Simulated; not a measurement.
# Optical response of a layer of GeBr2 (model structure), part 2 of 3

Aim: how much light one layer of GeBr2 (model structure) absorbs, and at which energies. The cell was made here by substitution or stacking, whether or not such a phase is known.

DFT, PBE, plane-wave PAW, default files, scalar-relativistic, independent-particle optical response without local fields.

So far: The starting structure; Relaxation.

### Step 3. Ground state and bands

First the ground state: is it a metal or has it a gap?

This step: DFT, PBE, plane-wave PAW, default files, scalar-relativistic, ground state.

The cell differs from the one that the last finished run ended in (c 30.007 → 18.210 Å).

Input file input.yaml:

```yaml
crystal:
  lattice:
    - [4.0677888215, 3.1e-09, 0.0]
    - [-2.0338944134, 3.5228084551, 0.0]
    - [0.0, 0.0, 18.21]
  atoms:
    - { symbol: Br, position: [0.0, 0.0, 0.5882480011] }
    - { symbol: Br, position: [0.6666666667, 0.3333333333, 0.4117519989] }
    - { symbol: Ge, position: [0.3333333333, 0.6666666667, 0.5] }
kpoints:
  mp_grid: { grid: [8, 8, 1] }
  band_path:
    path:
      - [0.0, 0.0, 0.0]
      - [0.5, 0.0, 0.0]
      - [0.33333333, 0.33333333, 0.0]
      - [0.0, 0.0, 0.0]
    npoints: 20
scf:
  occupations: { method: fermi_dirac, width: 0.05 }
  n_extra_bands: 7
hamiltonian:
  xc: pbe
  pseudopotentials: { kind: paw }
output:
  forces: true
  stress: true
  populations: true
  write_bands: true
  write_density: true
  write_potential: true
  elf: true
  volumetric_format: npy
```

Started as:

```
dft run input.yaml --threads 4 --pin off --max-ram 8192MiB --backend cpu --events-out ev --progress --plain --runs-dir out
```

Numbers of over 12 decimals in the logs are rounded to 6 here.

Output:

```text
[...]
Crystal: 3 atoms, lattice volume = 260.950 Å³
Basis set: ecut = 420 eV, 5125 PW (Γ), exchange–correlation on 60×60×250 points (8 copies of the dense FFT grid, shifted against one another)
Bands: 21, of which v1, the nominal top of the filled ones, is band 14 counted from 1 (13 counted from 0)
Symmetry: 12 space group operations
[...]
k-points: 10 of 64
[...]
SCF iter   1: F=—  HF=-9863.087557 eV  |F-HF|=—  |Δ(HF+E_count)|=         —  Δρ=7.20e-4  dr2=2.19e-3  ethr=1.77e-3  ⟨swp⟩=8.7  Hψ=1266  notcnv=0
[...]
SCF iter   6: F=-9863.088518 eV  HF=-9863.088518 eV  |F-HF|=3.99e-7  |Δ(HF+E_count)|=   3.13e-7  Δρ=4.76e-6  dr2=4.13e-8  ethr=3.57e-10  ⟨swp⟩=17.5  Hψ=1807  notcnv=0
SCF 1 converged in 6 iterations: F = -9863.088518 eV  dr2 = 4.13e-8
[...]
NSCF: frozen V_eff on 61 k-points
WARN: The input density's exchange-correlation potential varies sharply where the density is thin. Do not read a vacuum level from v_tot or v_xc, or from such a field of the output density. On a cell that repeats whose density bears no net charge and no dipole along the vacuum's axis use v_es (v_loc + v_h of the components); under efield.dipole_correction with no amplitude use v_es + v_field, which holds any external [...]
SCF converged after 6 iterations
Free energy (F): -9863.088518 eV
[...]
Internal energy: -9863.088518 eV  (E = F + TS)
E sigma→0 (E₀):  -9863.088518 eV
Fermi energy:    -1.990851 eV
[...]
--- Forces (eV/Å), atoms counted from 1 ---
  atom   1  Br    -0.00000000     0.00000000    -0.00129514
  atom   2  Br     0.00000000     0.00000000     0.00129514
  atom   3  Ge     0.00000000     0.00000000     0.00000000
  max |Σ_I F_I| component: 1.85e-17 eV/Å
--- Stress (GPa, compression-positive) ---
        0.001129       0.000000       0.000000
        0.000000       0.001129       0.000000
        0.000000       0.000000      -0.002611
  P = ⅓ Tr σ = -0.0001 GPa (-0.001 kbar)
--- Band table (eV; the first three rows and the last of 10) ---
  k-point 0: bands = [... 10 lower, -4.5587, -4.4215, -4.4215, -3.7423, -0.8810, 0.3229, 0.3229, 2.8104, ... 3 higher]
  k-point 1: bands = [... 10 lower, -4.7834, -4.6858, -4.3364, -3.3557, -0.4245, 0.2782, 0.4858, 3.0806, ... 3 higher]
  k-point 2: bands = [... 10 lower, -5.2116, -4.6378, -4.3702, -3.3319, -0.1163, 0.8069, 0.9067, 3.4703, ... 3 higher]
  k-point 9: bands = [... 10 lower, -5.9743, -4.7473, -4.6228, -3.3178, 0.9202, 0.9408, 1.4446, 4.5413, ... 3 higher]
--- Löwdin populations: 3 sites ---
  site symbol       q [e]
     0     Br      7.1388
     1     Br      7.1388
     2     Ge     13.6439
  spilling = 0.002802 (of n_electrons = 28.000000)
```

Wall time 2.1 s (4 threads of Intel Xeon Platinum 8375C at 2.90GHz (Ice Lake), shared host); peak memory 0.62 GiB.

Numbers from this step:

| Property | Result |
| --- | --- |
| free energy | -9863.0885 eV |
| Fermi energy | -1.991 eV |
| gap by band count | 2.336 eV |
| electrons | 28 |
| symmetry operations | 12 |
| gap on the k-mesh | 2.336 eV |
| gap on the path | 2.335 eV |
| least direct gap on the path | 2.847 eV |

There is a gap, 2.33 eV on the path, so no carriers' term is needed.

Electronic bands along the path, in eV, zero at the Fermi level; v1 is the highest filled band, c1 the lowest empty one:

```
  point     v4     v3     v2     v1    c1    c2    c3    c4
      Γ  -2.57  -2.43  -2.43  -1.75  1.11  2.31  2.31  4.80
halfway  -3.22  -2.65  -2.38  -1.34  1.88  2.80  2.90  5.46
      M  -3.60  -2.63  -2.51  -1.88  2.12  3.09  3.38  5.27
halfway  -3.76  -2.72  -2.61  -1.48  2.65  2.94  3.39  5.85
      K  -4.13  -2.69  -2.69  -1.29  2.96  2.96  3.48  7.02
halfway  -3.08  -2.76  -2.49  -1.24  2.33  2.58  3.03  5.75
      Γ  -2.57  -2.43  -2.43  -1.75  1.11  2.31  2.31  4.80
```

Valence density in the ca plane at fractional y = 0.000, with atoms of Br within 0.2 Å of it. It is the smooth field of the valence electrons, not physical close to the nuclei.

Ten steps, logarithmic in the rise over the least value, from '0' (0.0 e/Å³) to '9' (1.1 e/Å³), each cell a mean:
```
00000000000000001222235899998520000000000000
00000000000000012333335689987420000000000000
00000000000000124555555567764210000000000000
00000000000000135677666554432100000000000000
00000000000000135677666544321100000000000000
00000000000000134666655555543100000000000000
00000000000000123444444678875310000000000000
00000000000000012233335799997520000000000000
00000000000000001122235898898521000000000000
```
Atoms in or near the plane, at fractional coordinates: Br at (0.59, 0.00).

ELF in the ca plane at fractional y = 0.000, with atoms of Br within 0.2 Å of it. It is the smooth field of the valence electrons, not physical close to the nuclei.

Values, 5 rows by 16 columns, each cell a mean:
```
0.00 0.00 0.00 0.00 0.00 0.02 0.07 0.05 0.58 0.56 0.75 0.17 0.00 0.00 0.00 0.00
0.00 0.00 0.00 0.00 0.02 0.25 0.55 0.26 0.28 0.56 0.37 0.04 0.00 0.00 0.00 0.00
0.00 0.00 0.00 0.00 0.03 0.40 0.73 0.40 0.25 0.11 0.04 0.00 0.00 0.00 0.00 0.00
0.00 0.00 0.00 0.00 0.01 0.17 0.42 0.19 0.33 0.72 0.51 0.07 0.00 0.00 0.00 0.00
0.00 0.00 0.00 0.00 0.00 0.01 0.03 0.04 0.62 0.39 0.78 0.19 0.01 0.00 0.00 0.00
```
Atoms in or near the plane, at fractional coordinates: Br at (0.59, 0.00).

### Step 4. Spectrum

With the density converged, the vertical transitions are summed over the zone.

This step: DFT, PBE, plane-wave PAW, default files, scalar-relativistic, independent-particle optical response without local fields.

input.yaml, the sections that differ from step 3:

```yaml
kpoints:
  mp_grid: { grid: [8, 8, 1] }
scf:
  occupations: { method: fixed }
output:
  optics:
    e_range: [0, 15]
    de: 0.05
    sigma: 0.1
    nscf_kmesh: { grid: [15, 15, 1] }
    bands: { spectra_wanted_up_to: 15 }
# crystal, hamiltonian: as in step 3
```

Output:

```text
[...]
Crystal: 3 atoms, lattice volume = 260.950 Å³
Basis set: ecut = 420 eV, 5125 PW (Γ)
Bands: 18, of which v1, the nominal top of the filled ones, is band 14 counted from 1 (13 counted from 0)
Symmetry: 12 space group operations
[...]
k-points: 10 of 64
[...]
SCF iter   1: F=—  HF=-9863.087720 eV  |F-HF|=—  |Δ(HF+E_count)|=         —  Δρ=6.98e-4  dr2=2.01e-3  ethr=1.77e-3  ⟨swp⟩=6.0  Hψ=852  notcnv=0  defer=14
[...]
SCF iter   9: F=-9863.088808 eV  HF=-9863.088808 eV  |F-HF|=9.09e-12  |Δ(HF+E_count)|=  2.00e-11  Δρ=1.54e-8  dr2=5.74e-13  ethr=1.00e-12  ⟨swp⟩=7.4  Hψ=723  notcnv=0
SCF 1 converged in 9 iterations: F = -9863.088808 eV  dr2 = 5.74e-13
[...]
output.optics: what the bands over the 62 summed would add to eps1, eps2 and the energy-loss function is held between a lower and an upper bound (8 Lanczos steps). eps1, eps2 and their loss function (loss_summed_bands) are given on every row as the summed bands alone make them. Along an axis, on a row where the two bounds hold the loss function to about 1 % of the greater of itself and 0.5 % of |1/eps|, its cell (loss_completed) is given, with the completed eps1 and eps2 that it is formed of (a cell that is left empty reads nan in the table and null in the record). The two bounds hold it so along every axis on all 301 rows up to 15.000 eV. [rest of the remark cut]
SCF converged after 9 iterations
Free energy (F): -9863.088808 eV
[...]
Internal energy: -9863.088808 eV  (E = F + TS)
E sigma→0 (E₀):  -9863.088808 eV
Fermi energy:    -3.217374 eV
[...]
--- Band table (eV; the first three rows and the last of 10) ---
  k-point 0: bands = [... 10 lower, -4.5587, -4.4216, -4.4216, -3.7423, -0.8810, 0.3229, 0.3229, 2.7962]
  k-point 1: bands = [... 10 lower, -4.7834, -4.6859, -4.3364, -3.3557, -0.4245, 0.2782, 0.4858, 3.0637]
  k-point 2: bands = [... 10 lower, -5.2116, -4.6379, -4.3702, -3.3320, -0.1163, 0.8069, 0.9067, 3.4655]
  k-point 9: bands = [... 10 lower, -5.9743, -4.7473, -4.6229, -3.3179, 0.9201, 0.9408, 1.4446, 4.5413]
```

Elapsed: 14 s, on 4 threads; peak memory 1.4 GiB.

This step gave:

- static polarisability along x: 2.958 Å
- onset (0.5 % absorbance, or the direct gap if higher): 2.917 eV
- strongest absorbance peak: 4.638 eV
- peak absorbance: 21.18 %
- least direct gap on the mesh: 2.850 eV
- bands summed: 62
- spectra valid up to: 20.72 eV
- program's estimate of the k-sum error in Im epsilon: 0.06 %
- electrons in the f-sum: 17.09

The absorbance of the free sheet, E ∥ x or y has structure finer than the step of the table below, so its rows give means over 0.25 eV, whole bins alone (the curve runs from 0 to 15 eV). Peaks (eV: height): 4.650: 21.2, 5.550: 15.4, 9.000: 14.0, 9.400: 12.3.

The absorbance of the free sheet, E ∥ x or y by photon energy; means over each step:

```
photon energy (eV)  absorbance of the free sheet, E ∥ x or y (%)
              2.50                                             0
              2.75                                        0.0459
              3.00                                          1.32
              3.25                                          2.64
              3.50                                          7.15
              3.75                                          13.1
              4.00                                          16.7
              4.25                                          19.0
              4.50                                          19.2
              4.75                                          18.9
              5.00                                          12.4
              5.25                                          10.7
              5.50                                          14.3
              5.75                                          11.4
              6.00                                          10.5
              6.25                                          3.66
              6.50                                          1.31
              6.75                                          1.19
              7.00                                          1.81
              7.25                                          4.20
              7.50                                          3.68
              7.75                                          3.57
              8.00                                          2.98
              8.25                                          3.10
              8.50                                          4.00
              8.75                                          7.44
              9.00                                          12.6
              9.25                                          10.4
              9.50                                          11.1
              9.75                                          10.1
             10.00                                          9.42
             10.25                                          8.69
             10.50                                          7.37
             10.75                                          6.64
             11.00                                          6.96
             11.25                                          7.57
             11.50                                          6.74
             11.75                                          7.47
             12.00                                          7.06
             12.25                                          6.86
             12.50                                          5.29
             12.75                                          5.40
             13.00                                          5.27
             13.25                                          4.14
             13.50                                          4.13
             13.75                                          4.55
             14.00                                          4.90
             14.25                                          4.95
             14.50                                          4.28
             14.75                                          3.68
```

The Im polarisability per area, E ∥ x or y has structure finer than the step of the table below, so its rows give means over 0.5 eV, whole bins alone (the curve runs from 0 to 15 eV). Peaks (eV: height): 4.30: 9.21, 4.65: 9.23, 5.55: 5.18, 9.00: 2.85.

Table of Im polarisability per area, E ∥ x or y by photon energy; means over each step:

```
photon energy (eV)  Im polarisability per area, E ∥ x or y (Å)
               2.5                                      2.6e-4
               3.0                                       0.678
               3.5                                        3.57
               4.0                                        7.86
               4.5                                        8.64
               5.0                                        4.84
               5.5                                        4.36
               6.0                                        2.66
               6.5                                       0.372
               7.0                                       0.528
               7.5                                       0.832
               8.0                                       0.624
               8.5                                       0.832
               9.0                                        2.16
               9.5                                        2.01
              10.0                                        1.66
              10.5                                        1.21
              11.0                                        1.08
              11.5                                        1.04
              12.0                                        1.03
              12.5                                       0.739
              13.0                                       0.658
              13.5                                       0.511
              14.0                                       0.573
              14.5                                       0.482
```

The Re polarisability per area, E ∥ x or y by photon energy:

```
photon energy (eV)  Re polarisability per area, E ∥ x or y (Å)
               0.0                                        2.96
               0.5                                        2.99
               1.0                                        3.10
               1.5                                        3.30
               2.0                                        3.66
               2.5                                        4.33
               3.0                                        6.14
               3.5                                        9.14
               4.0                                        4.53
               4.5                                        1.19
               5.0                                       -3.02
               5.5                                       -1.29
               6.0                                       -3.34
               6.5                                       -1.83
               7.0                                      -0.387
               7.5                                      -0.300
               8.0                                     -0.0631
               8.5                                       0.740
               9.0                                       0.202
               9.5                                      -0.653
              10.0                                      -0.826
              10.5                                      -0.952
              11.0                                      -0.608
              11.5                                      -0.792
              12.0                                      -0.729
              12.5                                      -0.879
              13.0                                      -0.852
              13.5                                      -0.607
              14.0                                      -0.555
              14.5                                      -0.674
              15.0                                      -0.538
```

(Continued in part 3 of 3.)

[Logs are printed without paths, hosts, clocks, repeated set-up lines and the standing remarks that a program may print on its own settings, such as how far it seeks lower states.]

[Hosts, paths, dates, database ids (printed as entryN), source tags and the programs' standing remarks are cut or masked in the printed files.]
